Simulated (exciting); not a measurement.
## Li2Se: the Se K edge from the Bethe–Salpeter equation

Wanted: the near-edge spectrum and the bound core excitons at the Se K edge of Li2Se.

Method: X-ray absorption, core-level Bethe-Salpeter equation, exchange and statically screened direct term, Tamm-Dancoff, all-electron LAPW+lo PBE, in exciting sodium.

Most raw output is cut from this account.

## 1. The structure

The structure is cubic, space group Fm-3m (No. 225). Conventional cell: a = 6.005 Å, b = 6.005 Å, c = 6.005 Å, α = 90.00°, β = 90.00°, γ = 90.00°. Nearest to Se lie 8 Li at 2.60 Å. Li has 4 Se at 2.60 Å nearest. Farther neighbours and most contacts between anions are not listed.

As a file:

```xyz
3
Lattice="0.0000 3.0025 3.0025 3.0025 0.0000 3.0025 3.0025 3.0025 0.0000" Properties=species:S:1:pos:R:3 pbc="T T T"
Se    0.0000    0.0000    0.0000
Li    4.5038    4.5038    4.5038
Li    1.5012    1.5012    1.5012
```

Differences between curves are given as r.m.s. difference over r.m.s. height.

## 2. Ground state

The species files are the program's own, with muffin-tin radii set in the input.

input.xml

```
<input>
  <title>Li2Se</title>
  <structure speciespath="." autormt="false" epslat="1.0e-5">
    <crystal>
      <basevect>0.0000000000 5.6739026881 5.6739026881</basevect>
      <basevect>5.6739026881 0.0000000000 5.6739026881</basevect>
      <basevect>5.6739026881 5.6739026881 0.0000000000</basevect>
    </crystal>
    <species speciesfile="Se.xml" rmt="2.300">
      <atom coord="0.0000000000 0.0000000000 0.0000000000"/>
    </species>
    <species speciesfile="Li.xml" rmt="2.300">
      <atom coord="0.7500000000 0.7500000000 0.7500000000"/>
      <atom coord="0.2500000000 0.2500000000 0.2500000000"/>
    </species>
  </structure>
  <groundstate do="fromscratch" xctype="GGA_PBE" ngridk="4 4 4" rgkmax="7" gmaxvr="14" nempty="8" swidth="0.001" maxscl="100" epsengy="1e-5"/>
</input>
```

Run with:

```bash
$ OMP_NUM_THREADS=1 mpirun -n 4 exciting
```

It took 20 s on 4 MPI ranks of Arm Neoverse V1, shared host.

The warnings file holds hints only, no warning.

The mesh shows a gap of 2.99 eV. Core levels (Dirac, from the valence top):

```tsv
atom	level	energy (eV)
Se	2s1/2	-1598.9
Se	2p1/2	-1433.6
Se	2p3/2	-1391.8
Se	3s1/2	-205.9
Se	3p1/2	-149.4
Se	3p3/2	-143.5
```

## 3. A richer basis for the empty states

Each species file gets more local orbitals, built from u and its energy derivative at 0.15 Ha and u at 0.9 Ha.

input.xml is that of step 2.

SPECIES.xml, added lines

```
<lo l="L">  <!-- L = 0, 1, 2 -->
  <wf matchingOrder="0" trialEnergy="0.1500" searchE="false"/>
  <wf matchingOrder="1" trialEnergy="0.1500" searchE="false"/>
  <wf matchingOrder="0" trialEnergy="0.9000" searchE="false"/>
</lo>
```

Run with:

```bash
$ OMP_NUM_THREADS=1 mpirun -n 4 exciting
```

It took 16 s on 4 MPI ranks.

Against the first ground state the total energy moves by -3 meV an atom and the gap by -0.01 eV.

## 4. Screening, kernels and BSE for Se atom 1

The absorber has 8 Li at 2.60 Å (cubic, site symmetry m-3m).

Changes to input.xml since step 3:

```diff
@@ -16,3 +16,20 @@
   </structure>
-  <groundstate do="fromscratch" xctype="GGA_PBE" ngridk="4 4 4" rgkmax="7" gmaxvr="14" nempty="8" swidth="0.001" maxscl="100" epsengy="1e-5"/>
+  <groundstate do="skip" xctype="GGA_PBE" ngridk="4 4 4" rgkmax="7" gmaxvr="14" nempty="8" swidth="0.001" maxscl="100" epsengy="1e-5"/>
+  <xs xstype="BSE" ngridk="5 5 5" ngridq="5 5 5" vkloff="0.097 0.273 0.493" rgkmax="7" nempty="25" gqmax="3" lmaxapwwf="5" lmaxemat="2" broad="0.04300" tevout="true">
+    <energywindow intv="458.793 460.410" points="439"/>
+    <screening screentype="full" nempty="44"/>
+    <BSE xas="true" xasspecies="1" xasatom="1" xasedge="K" bsetype="singlet" nstlxas="1 21"/>
+    <qpointset>
+      <qpoint>0 0 0</qpoint>
+    </qpointset>
+    <plan>
+      <doonly task="xsgeneigvec"/>
+      <doonly task="writepmatxs"/>
+      <doonly task="scrgeneigvec"/>
+      <doonly task="scrwritepmat"/>
+      <doonly task="screen"/>
+      <doonly task="scrcoulint"/>
+      <doonly task="exccoulint"/>
+    </plan>
+  </xs>
 </input>
```

input.xml for the last start (plan only)

```
  <plan>
    <doonly task="bse"/>
  </plan>
```

Run with:

```bash
$ OMP_NUM_THREADS=1 mpirun -n 4 exciting
$ OMP_NUM_THREADS=4 exciting
```

The job ended after 20 min (4 MPI ranks).

Wall time by task: xsgeneigvec 3.8 s, writepmatxs 8.5 s, scrgeneigvec 3.1 s, scrwritepmat 2.3 s, screen 1.7 min, scrcoulint 7.7 min, exccoulint 9.3 min, bse 73 s.

The Se K spectrum of Se atom 1 (energy from the Kohn–Sham onset, core level to the lowest empty state found on the meshes used, 12496.40 eV; the ground-state mesh sets it, and the shifted mesh has its lowest transition 0.09 eV above it; Im ε scaled to the maximum of the singlet run; cut below the end of the band set):

```tsv
E (eV)	Im ε
-8.5	0.03
-8.0	0.03
-7.5	0.03
-7.0	0.03
-6.5	0.04
-6.0	0.04
-5.5	0.05
-5.0	0.05
-4.5	0.06
-4.0	0.07
-3.5	0.08
-3.0	0.10
-2.5	0.12
-2.0	0.16
-1.5	0.20
-1.0	0.27
-0.5	0.38
0.0	0.53
0.5	0.69
1.0	0.79
1.5	0.86
2.0	0.93
2.5	0.99
3.0	1.00
3.5	0.97
4.0	0.91
4.5	0.84
5.0	0.77
5.5	0.70
6.0	0.65
6.5	0.60
7.0	0.54
7.5	0.49
8.0	0.46
8.5	0.45
9.0	0.46
9.5	0.48
10.0	0.49
10.5	0.49
11.0	0.46
11.5	0.42
12.0	0.39
12.5	0.38
13.0	0.37
13.5	0.36
14.0	0.34
14.5	0.32
15.0	0.32
15.5	0.31
16.0	0.31
16.5	0.31
17.0	0.31
17.5	0.31
18.0	0.30
18.5	0.29
```

Maxima (height): 2.8 eV (1.00) and 10.0 eV (0.49).

The Hamiltonian has 5250 rows. The lowest groups of eigenvalues and the brightest ones, on the scale above (the program counts from the shifted mesh's onset, 0.09 eV higher). Core spinors bring spin-forbidden partners, so dark means forbidden by spin or by symmetry, and the shifted mesh splits states that symmetry would keep together:

```tsv
energy (eV)	states within 10 meV	relative strength
-0.687	2	0.0014
-0.426	2	0.0075
-0.317	2	0.0068
-0.109	2	0.0053
-0.026	2	0.32
0.005	2	0.016
0.239	2	0.57
0.457	2	0.64
0.597	2	0.64
2.287	2	0.64
2.321	4	1.00
3.690	4	0.55
6.347	4	0.64
```

## 5. Independent particles

Changes to input.xml since step 4:

```diff
@@ -20,3 +20,3 @@
     <screening screentype="full" nempty="44"/>
-    <BSE xas="true" xasspecies="1" xasatom="1" xasedge="K" bsetype="singlet" nstlxas="1 21"/>
+    <BSE xas="true" xasspecies="1" xasatom="1" xasedge="K" bsetype="IP" nstlxas="1 21"/>
     <qpointset>
@@ -25,9 +25,3 @@
     <plan>
-      <doonly task="xsgeneigvec"/>
-      <doonly task="writepmatxs"/>
-      <doonly task="scrgeneigvec"/>
-      <doonly task="scrwritepmat"/>
-      <doonly task="screen"/>
-      <doonly task="scrcoulint"/>
-      <doonly task="exccoulint"/>
+      <doonly task="bse"/>
     </plan>
```

Run with:

```bash
$ OMP_NUM_THREADS=4 exciting
```

Run time: 1.5 s. Hardware: 4 threads.

Maxima (height): 6.7 eV (0.74) and 11.7 eV (0.63). The spectrum differs from the singlet run by 50 % r.m.s. Moving the earlier curve by +3.4 eV leaves 23 %. The highest maximum lies at 6.7 eV (0.74), against 2.8 eV (1.00).

## 6. Exchange alone

Changes to input.xml since step 5:

```diff
@@ -20,3 +20,3 @@
     <screening screentype="full" nempty="44"/>
-    <BSE xas="true" xasspecies="1" xasatom="1" xasedge="K" bsetype="IP" nstlxas="1 21"/>
+    <BSE xas="true" xasspecies="1" xasatom="1" xasedge="K" bsetype="RPA" nstlxas="1 21"/>
     <qpointset>
```

Run with:

```bash
$ OMP_NUM_THREADS=4 exciting
```

It took 76 s on 4 threads.

Maxima (height): 6.7 eV (0.74) and 11.7 eV (0.63). The spectrum is that of the independent-particle run within 1 %.

## 7. Coarser mesh

Changed against the first singlet run: k mesh from 5×5×5 to 3×3×3.

Changes to input.xml since step 6:

```diff
@@ -17,6 +17,6 @@
   <groundstate do="skip" xctype="GGA_PBE" ngridk="4 4 4" rgkmax="7" gmaxvr="14" nempty="8" swidth="0.001" maxscl="100" epsengy="1e-5"/>
-  <xs xstype="BSE" ngridk="5 5 5" ngridq="5 5 5" vkloff="0.097 0.273 0.493" rgkmax="7" nempty="25" gqmax="3" lmaxapwwf="5" lmaxemat="2" broad="0.04300" tevout="true">
+  <xs xstype="BSE" ngridk="3 3 3" ngridq="3 3 3" vkloff="0.097 0.273 0.493" rgkmax="7" nempty="25" gqmax="3" lmaxapwwf="5" lmaxemat="2" broad="0.04300" tevout="true">
     <energywindow intv="458.793 460.410" points="439"/>
     <screening screentype="full" nempty="44"/>
-    <BSE xas="true" xasspecies="1" xasatom="1" xasedge="K" bsetype="RPA" nstlxas="1 21"/>
+    <BSE xas="true" xasspecies="1" xasatom="1" xasedge="K" bsetype="singlet" nstlxas="1 21"/>
     <qpointset>
@@ -25,3 +25,9 @@
     <plan>
-      <doonly task="bse"/>
+      <doonly task="xsgeneigvec"/>
+      <doonly task="writepmatxs"/>
+      <doonly task="scrgeneigvec"/>
+      <doonly task="scrwritepmat"/>
+      <doonly task="screen"/>
+      <doonly task="scrcoulint"/>
+      <doonly task="exccoulint"/>
     </plan>
```

input.xml for the last start (plan only)

```
  <plan>
    <doonly task="bse"/>
  </plan>
```

Run with:

```bash
$ OMP_NUM_THREADS=1 mpirun -n 4 exciting
$ OMP_NUM_THREADS=4 exciting
```

Wall time 2.9 min (4 MPI ranks).

Wall time by task: xsgeneigvec 2.5 s, writepmatxs 3.4 s, scrgeneigvec 1.7 s, scrwritepmat 1.9 s, screen 8.8 s, scrcoulint 24 s, exccoulint 2.1 min, bse 1.4 s.

These settings are cheaper. Against the singlet run the r.m.s. difference is 3 %. The first bright state moves from -0.03 to -0.44 eV. The lowest bare transition of this run lies at 0.24 eV, against 0.09. A coarse mesh samples few band energies, and it inflates the long-range part of the attraction.

```tsv
E (eV)	first run	this run
-8.0	0.03	0.03
-7.0	0.03	0.03
-6.0	0.04	0.04
-5.0	0.05	0.05
-4.0	0.07	0.07
-3.0	0.10	0.10
-2.0	0.16	0.16
-1.0	0.27	0.28
0.0	0.53	0.53
1.0	0.79	0.78
2.0	0.93	0.92
3.0	1.00	0.97
4.0	0.91	0.89
5.0	0.77	0.80
6.0	0.65	0.69
7.0	0.54	0.53
8.0	0.46	0.46
9.0	0.46	0.48
10.0	0.49	0.47
11.0	0.46	0.44
12.0	0.39	0.38
13.0	0.37	0.38
14.0	0.34	0.34
15.0	0.32	0.33
16.0	0.31	0.32
17.0	0.31	0.32
18.0	0.30	0.31
```

## 8. From independent particles to the full kernel

```tsv
level	curve passes 0.15 (eV)	highest maximum (eV)	its height
IP	0.4	6.7	0.74
RPA	0.4	6.7	0.74
singlet	-2.0	2.8	1.00
```

```tsv
E (eV)	IP	RPA	singlet
-8.0	0.02	0.02	0.03
-7.0	0.02	0.02	0.03
-6.0	0.02	0.02	0.04
-5.0	0.03	0.03	0.05
-4.0	0.03	0.03	0.07
-3.0	0.04	0.04	0.10
-2.0	0.06	0.06	0.16
-1.0	0.08	0.08	0.27
0.0	0.12	0.12	0.53
1.0	0.21	0.21	0.79
2.0	0.32	0.32	0.93
3.0	0.43	0.43	1.00
4.0	0.57	0.57	0.91
5.0	0.69	0.69	0.77
6.0	0.73	0.73	0.65
7.0	0.73	0.73	0.54
8.0	0.66	0.66	0.46
9.0	0.54	0.54	0.46
10.0	0.54	0.54	0.49
11.0	0.61	0.61	0.46
12.0	0.62	0.62	0.39
13.0	0.54	0.54	0.37
14.0	0.50	0.50	0.34
15.0	0.46	0.46	0.32
16.0	0.44	0.44	0.31
17.0	0.44	0.44	0.31
18.0	0.44	0.44	0.30
```

## 9. What came out

| Property | Result |
| --- | --- |
| absorber and edge | Se K, atom 1 |
| surroundings | 8 Li at 2.60 Å (cubic, site symmetry m-3m) |
| first bright state | -0.03 eV from the Kohn–Sham onset, on this mesh |
| highest maximum | 2.8 eV |
| cost of the BSE run | 20 min on 4 MPI ranks of Arm Neoverse V1, shared host; the last task ran on as many threads |

Is a core exciton bound? Undecided on this mesh: the first bright state (over 5 % of the brightest) lies at -0.03 eV from the Kohn–Sham onset and at -0.12 eV from the lowest bare transition of its own mesh; weaker or dark states reach down to -0.69 eV. Exchange alone changes the independent-particle spectrum by 0.0 % r.m.s. Binding energies aren't converged on 125 k points. The kernel cutoff is low for a compact core orbital, so the effect of exchange is a lower bound. The zero comes from the unshifted 4×4×4 ground-state mesh; it is exact only where the band minimum lies on that mesh. The Kohn–Sham onset, 12496 eV, is no photon energy (tabulated edge of the element: 12658 eV): the scale needs a rigid shift. Bands and screening come from semilocal DFT, whose small gap overscreens. Vibrations and energy-dependent lifetimes are left out. The structure is a published determination, not relaxed.

[Logs are printed without paths, hosts, clocks, repeated set-up lines and the standing remarks that a program may print on its own settings, such as how far it seeks lower states.]

[Hosts, paths, dates, database ids (printed as entryN), source tags and the programs' standing remarks are cut or masked in the printed files.]
